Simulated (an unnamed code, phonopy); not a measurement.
# Eu (Im-3m): thermal expansion from first principles

Aim: the lattice, expansion, heat capacity and bulk modulus of Eu as it warms.

Calculated with the unnamed code; DFT PBE, scalar-relativistic, plane waves, PAW.

Report form: the programs' logs are mostly left out.

The database entry behind the starting cell differs from later determinations by our own check (about 0.5 % long), so it need not match the best structure at ambient conditions.

## 1. Set-up

The structure is cubic, space group Im-3m (No. 229). Conventional cell: a = 4.606 Å, b = 4.606 Å, c = 4.606 Å, α = 90.00°, β = 90.00°, γ = 90.00°. Nearest to Eu lie 8 Eu at 3.99 Å.

## 2. A first coarse run

A cheap single point shows whether the cell is a metal or an insulator and how far it is from rest; that sets the k-mesh and the occupations of what follows.

The input, input.yaml:

```yaml
crystal:
  lattice:
    - [-2.303, 2.303, 2.303]
    - [2.303, -2.303, 2.303]
    - [2.303, 2.303, -2.303]
  atoms:
    - { symbol: Eu, position: [0.0, 0.0, 0.0], spin: 7.0 }
kpoints:
  mp_grid: { grid: [6, 6, 6] }
hamiltonian:
  xc: pbe
scf:
  occupations: { method: gaussian, width: 0.1 }
  lower_state_search: "off"
output:
  forces: true
  stress: true
  eigenvalues: true
  populations: true
magnetization:
  spin_polarized: true
```

On the command line:

```
$ dft run input.yaml --threads 4 --pin off --max-ram 8192MiB --backend cpu --events-out ev --progress --plain --runs-dir out
```

Wall time 1.4 s (4 threads of Arm Neoverse V2, shared host); peak memory 0.29 GiB; 3.3 s of CPU time.

Numbers from this step:

| Quantity | Value |
| --- | --- |
| magnetization | 7.493 μB |
| absolute magnetization | 7.493 μB |
| site moments | 7.156 μB |
| pressure | -1.624 GPa |
| volume per atom | 48.86 Å³ |
| gap on the k-mesh | 0 eV |

Site moment by atom:

| atom | site moment (μB) |
| --- | --- |
| Eu1 | 7.16 |

The start is under -1.6 GPa at this level and looks like a metal on this mesh.

## 3. Finding the static equilibrium

Phonons are second derivatives about a minimum, so cell and atoms are relaxed first, inside the symmetry of the start.

input.yaml, the sections that differ from step 2:

```yaml
crystal:
  lattice:
    - [-2.303, 2.303, 2.303]
    - [2.303, -2.303, 2.303]
    - [2.303, 2.303, -2.303]
  atoms:
    - { symbol: Eu, position: [0.0, 0.0, 0.0], spin: 7.87 }
kpoints:
  mp_grid: { grid: [14, 14, 14] }
scf:
  occupations: { method: gaussian, width: 0.1 }
relax:
  adjacent_minimum: "off"
  f_tol: 0.005
  max_steps: 80
  cell: { stress_tol: 0.05 }
# hamiltonian, output, magnetization: as in step 2
```

Elapsed: 17 s, on 4 threads; peak memory 0.45 GiB; 61 s of CPU time.

Relaxation path:

| step | energy less that of the first step (eV) | largest force component (eV/Å) | pressure (GPa) | volume (Å³) |
| --- | --- | --- | --- | --- |
| 1 | 0.0000 | 0.0000 | -1.56 | 48.86 |
| 2 | -0.0179 | 0.0000 | -1.20 | 46.89 |
| 3 | -0.0387 | 0.0000 | 0.31 | 41.33 |
| 4 | -0.0391 | 0.0000 | -0.02 | 42.31 |
| 5* | -0.0363 | 0.0000 | -0.06 | 42.31 |
| 6 | -0.0364 | 0.0000 | -0.01 | 42.15 |
| 7* | -0.0364 | 0.0000 | -0.01 | 42.15 |

Relaxation steps marked * repeat the geometry before them on a plane-wave basis chosen anew for their cell, so energy and pressure can jump there.

| conventional cell, symmetrised | before | after | change |
| --- | --- | --- | --- |
| a (Å) | 4.606 | 4.385 | -4.8 % |
| b (Å) | 4.606 | 4.385 | -4.8 % |
| c (Å) | 4.606 | 4.385 | -4.8 % |
| volume (Å³/atom) | 48.86 | 42.15 | -13.7 % |

The relaxed structure:

```cif
data_structure
_symmetry_space_group_name_H-M 'P 1'
_symmetry_Int_Tables_number 1
_cell_length_a 3.7973
_cell_length_b 3.7973
_cell_length_c 3.7973
_cell_angle_alpha 109.471
_cell_angle_beta 109.471
_cell_angle_gamma 109.471
_cell_volume 42.15
loop_
_atom_site_label
_atom_site_type_symbol
_atom_site_fract_x
_atom_site_fract_y
_atom_site_fract_z
_atom_site_occupancy
Eu1 Eu 0.00000 0.00000 0.00000 1
```

This step gave:

```yaml
magnetization: 7.254 μB
absolute_magnetization: 7.254 μB
site_moments: 7.010 μB
pressure: -0.007577 GPa
volume_per_atom: 42.15 Å³
```

Site moment by atom:

| atom | site moment (μB) |
| --- | --- |
| Eu1 | 7.01 |

The relaxation ends with a pressure of -0.01 GPa.

## 4. A second relaxation

The relaxation is run once more from where the first one ended, as the script does after a large change of volume or of the gap, with mesh and occupations reviewed.

input.yaml, the sections that differ from step 3:

```yaml
crystal:
  lattice:
    - [-2.1923803841, 2.1923803841, 2.1923803841]
    - [2.1923803841, -2.1923803841, 2.1923803841]
    - [2.1923803841, 2.1923803841, -2.1923803841]
  atoms:
    - { symbol: Eu, position: [0.0, 0.0, 0.0], spin: 7.71 }
# kpoints, hamiltonian, scf, output, magnetization, relax: as in step 3
```

Wall time 5.5 s (4 threads); peak memory 0.43 GiB; 18 s of CPU time.

Little changed from the start: no atom moved by 0.005 Å and no cell edge by 0.1 %.

This step gave:

| Property | Result |
| --- | --- |
| pressure | -0.007573 GPa |

## 5. Tight relaxation

The relaxation is repeated with tighter thresholds on force and stress, since phonons are sensitive to what is left; a change of mesh or smearing in the input moves the cell too.

input.yaml, the sections that differ from step 4:

```yaml
kpoints:
  mp_grid: { grid: [16, 16, 16] }
scf:
  occupations: { method: gaussian, width: 0.15 }
relax:
  adjacent_minimum: "off"
  f_tol: 0.001
  max_steps: 60
  cell: { stress_tol: 0.01 }
# crystal, hamiltonian, output, magnetization: as in step 4
```

Wall time 9.4 s (4 threads); peak memory 0.47 GiB; 34 s of CPU time.

Little changed from the start: no atom moved by 0.005 Å and no cell edge by 0.1 %.

This step gave:

```yaml
magnetization: 7.276 μB
absolute_magnetization: 7.276 μB
site_moments: 7.020 μB
pressure: 0.008135 GPa
volume_per_atom: 42.17 Å³
```

The residual pressure is 0.0081 GPa, small enough for phonons.

## 6. An input with a fault

This input was changed on purpose, to see how the program answers.

The input, input.yaml:

```yaml
crystal:
  lattice:
    - [-2.1926287588, 2.1926287588, 2.1926287588]
    - [2.1926287588, -2.1926287588, 2.1926287588]
    - [2.1926287588, 2.1926287588, -2.1926287588]
  atoms:
    - { symbol: Eu, position: [0.0, 0.0, 0.0], spin: 7.72 }
kpoints:
  mp_grid: { grid: [17, 17, 17] }
hamiltonian:
  xc: pbe
scf:
  occupations: { method: gaussian, width: 0.15 }
  max_iter: 60
output:
  eigenvalues: true
  populations: true
magnetization:
  spin_polarized: true
phonons:
  supercell: [2, 2, 2]
  thermal_expansion: {}
```

Run time: 0.02 s. Hardware: 4 threads; peak memory 0.032 GiB.

The input was rejected at the start.

The program's message: “Error: 3 input errors — fix all and re-run
  1. invalid value for `phonons.supercell`: axis 0: the count 2 must divide kpoints.mp_grid.grid dimension 17 — the displaced supercells solve the k-mesh fol …”

The fault put into the input: a k mesh that the supercell doesn't divide.

## 7. The quasi-harmonic study

The study relaxes the crystal at several strains, solves the phonons on some of them and minimises the free energy at each temperature (static energy, vibrations, the electrons in a metal, and PV under a set pressure); the q-mesh sets how far the force constants reach.

input.yaml, the sections that differ from step 6:

```yaml
kpoints:
  mp_grid: { grid: [16, 16, 16] }
scf:
  occupations: { method: gaussian, width: 0.15 }
phonons:
  method: dfpt
  qmesh: [2, 2, 2]
  temperatures: { t_max: 1200.0, t_step: 50 }
  thermal_expansion: {}
# crystal, hamiltonian, output, magnetization: as in step 6
```

Run time: 16 min. Hardware: 4 threads; peak memory 3.9 GiB.

This step gave:

```
pressure                                         : 0.01720 GPa
volume expansion coefficient at 298 K            : 85.81 1e-6/K
C_P at 298 K                                     : 26.50 J/mol-atom/K
entropy at 298 K                                 : 60.93 J/mol-atom/K
isothermal bulk modulus at 298 K                 : 11.93 GPa
Grüneisen parameter at 298 K                     : 1.027
volume at 298 K                                  : 43.03 Å³/atom
principal linear expansion coefficients at 298 K : 28.6, 28.6, 28.6 1e-6/K
```

Strained cells of the study; zero-point energy where phonons were solved; the pressures are stresses at a fixed cutoff and can carry an offset from the finite basis. Expansion cells, by row:

| cell | \|a\| (Å) | \|b\| (Å) | \|c\| (Å) | V (Å³/atom) | E - E_lowest (meV/atom) | pressure, compression positive (GPa) | gap (eV) | zero-point energy (meV/atom) |
| --- | --- | --- | --- | --- | --- | --- | --- | --- |
| 1 | 3.798 | 3.798 | 3.798 | 42.17 | 0.003 | -0.021 | - | - |
| 2 | 3.828 | 3.828 | 3.828 | 43.19 | 0.906 | -0.334 | - | - |
| 3 | 3.768 | 3.768 | 3.768 | 41.17 | 1.15 | 0.319 | - | - |
| 4 | 3.8 | 3.8 | 3.8 | 42.23 | 0 | -0.04 | - | 10.43 |
| 5 | 3.819 | 3.819 | 3.819 | 42.86 | 0.406 | -0.238 | - | 10.28 |
| 6 | 3.832 | 3.832 | 3.832 | 43.3 | 1.132 | -0.367 | - | 10.18 |
| 7 | 3.864 | 3.864 | 3.864 | 44.4 | 4.441 | -0.665 | - | 9.913 |
| 8 | 3.896 | 3.896 | 3.896 | 45.53 | 9.853 | -0.939 | - | 9.644 |
| 9 | 3.929 | 3.929 | 3.929 | 46.69 | 17.3 | -1.19 | - | 9.372 |
| 10 | 3.962 | 3.962 | 3.962 | 47.88 | 26.73 | -1.421 | - | 9.102 |
| 11 | 3.762 | 3.762 | 3.762 | 40.98 | 1.616 | 0.388 | - | - |
| 12 | 3.781 | 3.781 | 3.781 | 41.6 | 0.398 | 0.168 | - | - |
| 13 | 3.994 | 3.994 | 3.994 | 49.04 | 37.5 | -1.624 | - | - |

Quasi-harmonic; a, b, c are the run's own cell vectors. Expansion, by row:

| T (K) | a (Å) | b (Å) | c (Å) | alpha (deg) | beta (deg) | gamma (deg) | cell volume (Å³/cell) | alpha_a (1e-6/K) | alpha_b (1e-6/K) | alpha_c (1e-6/K) | alpha_V (1e-6/K) | C_P (J/mol-atom/K) | C_V (J/mol-atom/K) | S (J/mol-atom/K) | B_T (GPa) | B_S (GPa) | Grueneisen | extrapolation | fit error (1e-6/K) |
| --- | --- | --- | --- | --- | --- | --- | --- | --- | --- | --- | --- | --- | --- | --- | --- | --- | --- | --- | --- |
| 0 | 3.798 | 3.798 | 3.798 | 109.5 | 109.5 | 109.5 | 42.18 | 0 | 0 | 0 | 0 | 0 | 0 | 0 | 13.52 | 13.52 | - | 0.01 | 0 |
| 50 | 3.8 | 3.8 | 3.8 | 109.5 | 109.5 | 109.5 | 42.24 | 17.92 | 17.92 | 17.92 | 53.77 | 20.1 | 20.05 | 17.81 | 13.36 | 13.4 | 0.912 | 0 | 0.08 |
| 100 | 3.804 | 3.804 | 3.804 | 109.5 | 109.5 | 109.5 | 42.37 | 22.27 | 22.27 | 22.27 | 66.82 | 23.96 | 23.81 | 33.3 | 13.08 | 13.16 | 0.936 | 0 | 0.06 |
| 150 | 3.808 | 3.808 | 3.808 | 109.5 | 109.5 | 109.5 | 42.52 | 24.29 | 24.29 | 24.29 | 72.87 | 25.03 | 24.77 | 43.24 | 12.78 | 12.92 | 0.963 | 0 | 0.09 |
| 200 | 3.813 | 3.813 | 3.813 | 109.5 | 109.5 | 109.5 | 42.68 | 25.92 | 25.92 | 25.92 | 77.77 | 25.63 | 25.24 | 50.53 | 12.49 | 12.68 | 0.989 | 0 | 0.1 |
| 250 | 3.818 | 3.818 | 3.818 | 109.5 | 109.5 | 109.5 | 42.85 | 27.36 | 27.36 | 27.36 | 82.09 | 26.1 | 25.57 | 56.3 | 12.2 | 12.45 | 1.011 | 0 | 0.1 |
| 298.1 | 3.823 | 3.823 | 3.823 | 109.5 | 109.5 | 109.5 | 43.03 | 28.6 | 28.6 | 28.6 | 85.81 | 26.5 | 25.82 | 60.93 | 11.93 | 12.24 | 1.027 | 0 | 0.08 |
| 300 | 3.824 | 3.824 | 3.824 | 109.5 | 109.5 | 109.5 | 43.03 | 28.65 | 28.65 | 28.65 | 85.95 | 26.52 | 25.83 | 61.1 | 11.92 | 12.24 | 1.028 | 0 | 0.08 |
| 350 | 3.829 | 3.829 | 3.829 | 109.5 | 109.5 | 109.5 | 43.22 | 29.8 | 29.8 | 29.8 | 89.4 | 26.92 | 26.07 | 65.22 | 11.65 | 12.03 | 1.04 | 0 | 0.05 |
| 400 | 3.835 | 3.835 | 3.835 | 109.5 | 109.5 | 109.5 | 43.42 | 30.84 | 30.84 | 30.84 | 92.51 | 27.32 | 26.3 | 68.83 | 11.4 | 11.84 | 1.048 | 0 | 0.06 |
| 450 | 3.841 | 3.841 | 3.841 | 109.5 | 109.5 | 109.5 | 43.62 | 31.77 | 31.77 | 31.77 | 95.3 | 27.75 | 26.55 | 72.08 | 11.16 | 11.66 | 1.052 | 0 | 0.11 |
| 500 | 3.847 | 3.847 | 3.847 | 109.5 | 109.5 | 109.5 | 43.83 | 32.6 | 32.6 | 32.6 | 97.79 | 28.22 | 26.84 | 75.03 | 10.93 | 11.49 | 1.051 | 0 | 0.16 |
| 550 | 3.854 | 3.854 | 3.854 | 109.5 | 109.5 | 109.5 | 44.05 | 33.33 | 33.33 | 33.33 | 99.98 | 28.78 | 27.21 | 77.74 | 10.72 | 11.33 | 1.045 | 0 | 0.18 |
| 600 | 3.86 | 3.86 | 3.86 | 109.5 | 109.5 | 109.5 | 44.27 | 33.96 | 33.96 | 33.96 | 101.9 | 29.43 | 27.69 | 80.27 | 10.52 | 11.19 | 1.032 | 0 | 0.19 |
| 650 | 3.867 | 3.867 | 3.867 | 109.5 | 109.5 | 109.5 | 44.5 | 34.49 | 34.49 | 34.49 | 103.5 | 30.2 | 28.27 | 82.66 | 10.35 | 11.05 | 1.015 | 0 | 0.17 |
| 700 | 3.873 | 3.873 | 3.873 | 109.5 | 109.5 | 109.5 | 44.73 | 34.94 | 34.94 | 34.94 | 104.8 | 31.09 | 28.98 | 84.93 | 10.19 | 10.94 | 0.993 | 0 | 0.12 |
| 750 | 3.88 | 3.88 | 3.88 | 109.5 | 109.5 | 109.5 | 44.97 | 35.3 | 35.3 | 35.3 | 105.9 | 32.09 | 29.8 | 87.11 | 10.06 | 10.84 | 0.969 | 0 | 0.08 |
| 800 | 3.887 | 3.887 | 3.887 | 109.5 | 109.5 | 109.5 | 45.21 | 35.59 | 35.59 | 35.59 | 106.8 | 33.17 | 30.7 | 89.21 | 9.96 | 10.76 | 0.943 | 0 | 0.16 |
| 850 | 3.894 | 3.894 | 3.894 | 109.5 | 109.5 | 109.5 | 45.45 | 35.81 | 35.81 | 35.81 | 107.4 | 34.31 | 31.66 | 91.26 | 9.88 | 10.71 | 0.918 | 0 | 0.27 |
| 900 | 3.901 | 3.901 | 3.901 | 109.5 | 109.5 | 109.5 | 45.7 | 35.94 | 35.94 | 35.94 | 107.8 | 35.49 | 32.65 | 93.25 | 9.83 | 10.69 | 0.894 | 0 | 0.36 |
| 950 | 3.908 | 3.908 | 3.908 | 109.5 | 109.5 | 109.5 | 45.95 | 35.99 | 35.99 | 35.99 | 108 | 36.66 | 33.65 | 95.2 | 9.82 | 10.7 | 0.871 | 0 | 0.42 |
| 1000 | 3.915 | 3.915 | 3.915 | 109.5 | 109.5 | 109.5 | 46.19 | 35.93 | 35.93 | 35.93 | 107.8 | 37.82 | 34.64 | 97.11 | 9.84 | 10.74 | 0.851 | 0 | 0.41 |
| 1050 | 3.922 | 3.922 | 3.922 | 109.5 | 109.5 | 109.5 | 46.44 | 35.76 | 35.76 | 35.76 | 107.3 | 38.93 | 35.59 | 98.98 | 9.89 | 10.81 | 0.833 | 0 | 0.3 |
| 1100 | 3.929 | 3.929 | 3.929 | 109.5 | 109.5 | 109.5 | 46.69 | 35.46 | 35.46 | 35.46 | 106.4 | 40 | 36.51 | 100.8 | 9.97 | 10.92 | 0.817 | 0 | 0.09 |
| 1150 | 3.936 | 3.936 | 3.936 | 109.5 | 109.5 | 109.5 | 46.94 | 35.04 | 35.04 | 35.04 | 105.1 | 41 | 37.37 | 102.6 | 10.09 | 11.07 | 0.802 | 0 | 0.36 |
| 1200 | 3.943 | 3.943 | 3.943 | 109.5 | 109.5 | 109.5 | 47.19 | 34.5 | 34.5 | 34.5 | 103.5 | 41.93 | 38.19 | 104.4 | 10.24 | 11.25 | 0.789 | 0 | 0.86 |

Expansion coefficient against temperature; values in 1e-6/K:

| temperature (K) | volume | principal 1 |
| --- | --- | --- |
| 0 | 0 | 0 |
| 50 | 53.8 | 17.9 |
| 100 | 66.8 | 22.3 |
| 150 | 72.9 | 24.3 |
| 200 | 77.8 | 25.9 |
| 250 | 82.1 | 27.4 |
| 298 | 85.8 | 28.6 |
| 300 | 86.0 | 28.6 |
| 350 | 89.4 | 29.8 |
| 400 | 92.5 | 30.8 |
| 450 | 95.3 | 31.8 |
| 500 | 97.8 | 32.6 |
| 550 | 100.0 | 33.3 |
| 600 | 102 | 34.0 |
| 650 | 103 | 34.5 |
| 700 | 105 | 34.9 |
| 750 | 106 | 35.3 |
| 800 | 107 | 35.6 |
| 850 | 107 | 35.8 |
| 900 | 108 | 35.9 |
| 950 | 108 | 36.0 |
| 1000 | 108 | 35.9 |
| 1050 | 107 | 35.8 |
| 1100 | 106 | 35.5 |
| 1150 | 105 | 35.0 |
| 1200 | 103 | 34.5 |

At 298 K the volume expansion is 85.8 × 10⁻⁶/K and B_T is 11.9 GPa. The q-mesh is coarse, so this is a first estimate. The program raised the cutoff to 487.2 eV by itself: with no cutoff typed, the study takes about 1.16 times the default for its relaxations and scales it with the volume for the phonons.

## 8. Free-energy fit

This step: DFT PBE, scalar-relativistic, plane waves, PAW (phonopy 4.10.0).

This step gave:

| Item | Value |
| --- | --- |
| volume expansion coefficient at 300 K | 84.88 1e-6/K |
| isothermal bulk modulus at 300 K | 12.04 GPa |
| C_P at 300 K | 26.62 J/mol-atom/K |
| Grüneisen parameter at 300 K | 1.068 |

Energy (each curve on its own zero) against volume; values in meV/atom:

| volume (Å³/atom) | static | F at 0 K | F at 300 K | F at 1200 K |
| --- | --- | --- | --- | --- |
| 42.23 | 0 | -0.13 | 4.08 | 18.6 |
| 42.86 | 0.41 | 0.3 | 3.51 | 14.5 |
| 43.30 | 1.13 | 1.04 | 3.55 | 12.0 |
| 44.40 | 4.44 | 4.42 | 5.07 | 7.01 |
| 45.53 | 9.85 | 9.92 | 8.55 | 3.63 |
| 46.69 | 17.3 | 17.4 | 13.9 | 1.95 |
| 47.88 | 26.7 | 26.9 | 21.2 | 2.12 |

Phonopy-qha, vinet fit of F(V) at each temperature. Qha vinet, by row:

| T (K) | fitted volume (Å³/atom) | alpha_V (1e-6/K) | B_T (GPa) | C_P (J/mol-atom/K) | Grueneisen |
| --- | --- | --- | --- | --- | --- |
| 100 | 42.39 | 62.87 | 13.42 | 24.68 | 0.916 |
| 150 | 42.53 | 69.36 | 13.07 | 25.4 | 0.9556 |
| 200 | 42.69 | 74.95 | 12.71 | 25.84 | 0.9961 |
| 250 | 42.85 | 80.19 | 12.36 | 26.23 | 1.035 |
| 300 | 43.03 | 84.88 | 12.04 | 26.62 | 1.068 |
| 350 | 43.22 | 89.01 | 11.74 | 27 | 1.095 |
| 400 | 43.41 | 92.59 | 11.46 | 27.4 | 1.117 |
| 450 | 43.62 | 95.68 | 11.22 | 27.82 | 1.133 |
| 500 | 43.83 | 98.28 | 10.99 | 28.3 | 1.146 |
| 550 | 44.05 | 100.4 | 10.79 | 28.85 | 1.154 |
| 600 | 44.27 | 102.1 | 10.61 | 29.49 | 1.16 |
| 650 | 44.5 | 103.4 | 10.45 | 30.25 | 1.163 |
| 700 | 44.73 | 104.4 | 10.31 | 31.12 | 1.164 |
| 750 | 44.97 | 105.2 | 10.19 | 32.1 | 1.165 |
| 800 | 45.21 | 105.8 | 10.09 | 33.17 | 1.166 |
| 850 | 45.45 | 106.3 | 10 | 34.28 | 1.167 |
| 900 | 45.69 | 106.5 | 9.93 | 35.41 | 1.168 |
| 950 | 45.93 | 107.2 | 9.87 | 36.76 | 1.174 |
| 1000 | 46.18 | 107.6 | 9.85 | 37.72 | 1.183 |
| 1050 | 46.43 | 107.6 | 9.84 | 38.94 | 1.187 |
| 1100 | 46.68 | 107.5 | 9.84 | 40.03 | 1.193 |
| 1150 | 46.93 | 107.3 | 9.86 | 41.07 | 1.2 |

The volume expansion coefficient by temperature; values in 1e-6/K:

| temperature (K) | phonopy-qha, Vinet | unnamed code's own study |
| --- | --- | --- |
| 100 | 62.9 | 66.8 |
| 150 | 69.4 | 72.9 |
| 200 | 75.0 | 77.8 |
| 250 | 80.2 | 82.1 |
| 300 | 84.9 | 86.0 |
| 350 | 89.0 | 89.4 |
| 400 | 92.6 | 92.5 |
| 450 | 95.7 | 95.3 |
| 500 | 98.3 | 97.8 |
| 550 | 100 | 100.0 |
| 600 | 102 | 102 |
| 650 | 103 | 103 |
| 700 | 104 | 105 |
| 750 | 105 | 106 |
| 800 | 106 | 107 |
| 850 | 106 | 107 |
| 900 | 107 | 108 |
| 950 | 107 | 108 |
| 1000 | 108 | 108 |
| 1050 | 108 | 107 |
| 1100 | 108 | 106 |
| 1150 | 107 | 105 |

The fit gives a volume expansion of 84.9 × 10⁻⁶/K at 300 K, against 85.8 at 298 K from the study itself, whose static fit uses more cells.

## 9. Phonons on strained cells, q-mesh 4×4×4

This step: DFT PBE, scalar-relativistic, plane waves, PAW (unnamed code).

input.yaml, as its differences from that of step 7:

```diff
@@ -20,3 +20,3 @@
   method: dfpt
-  qmesh: [2, 2, 2]
+  qmesh: [4, 4, 4]
   temperatures: { t_max: 1200.0, t_step: 50 }
```

It took 13 min on 4 threads; peak memory 6.4 GiB.

The run ended with an error.

The program's message: “phonons.thermal_expansion: the phonons of cell 4: memory limit exceeded: the `dfpt response` phase needs 8.06 GiB against the run's memory maximum of 8.00 GiB; largest carriers: scf state 4.29 GiB, re …”

## 10. Results

```json
{"settings of these figures": "PBE, 487.2 eV, k 16×16×16, q 2×2×2", "volume expansion coefficient at 298 K": "85.81 1e-6/K", "C_P at 298 K": "26.50 J/mol-atom/K", "entropy at 298 K": "60.93 J/mol-atom/K", "isothermal bulk modulus at 298 K": "11.93 GPa", "Grüneisen parameter at 298 K": "1.027", "volume at 298 K": "43.03 Å³/atom", "principal linear expansion coefficients at 298 K": "28.6, 28.6, 28.6 1e-6/K"}
```

In words: Near room temperature Eu expands by 85.8 × 10⁻⁶/K in volume by PBE, with C_P = 26.5 J/(mol K) per mole of atoms and B_T = 11.9 GPa. The q-mesh is coarse, and the expansion can converge slowly with it. C_P at room temperature is 106 % of the classical 3R an atom; C_V is 104 %, and the rest is expansion work. In this metal the study includes the electrons' free energy, which adds a term that grows with temperature, so the heat capacities need not level off at 3R. The cell of these runs is 14 % smaller in volume than the database cell; frequencies and all that rests on them shift with it.

[Logs are printed without paths, hosts, clocks, repeated set-up lines and the standing remarks that a program may print on its own settings, such as how far it seeks lower states.]

[Hosts, paths, dates, database ids (printed as entryN), source tags and the programs' standing remarks are cut or masked in the printed files.]

[A step with changed settings may run another functional than the one named; its input shows which.]

[Pressures of single members of a volume series are the stress at the run's cutoff; with an incomplete basis they can lie off −dE/dV of the same runs, and they are not shown converged.]
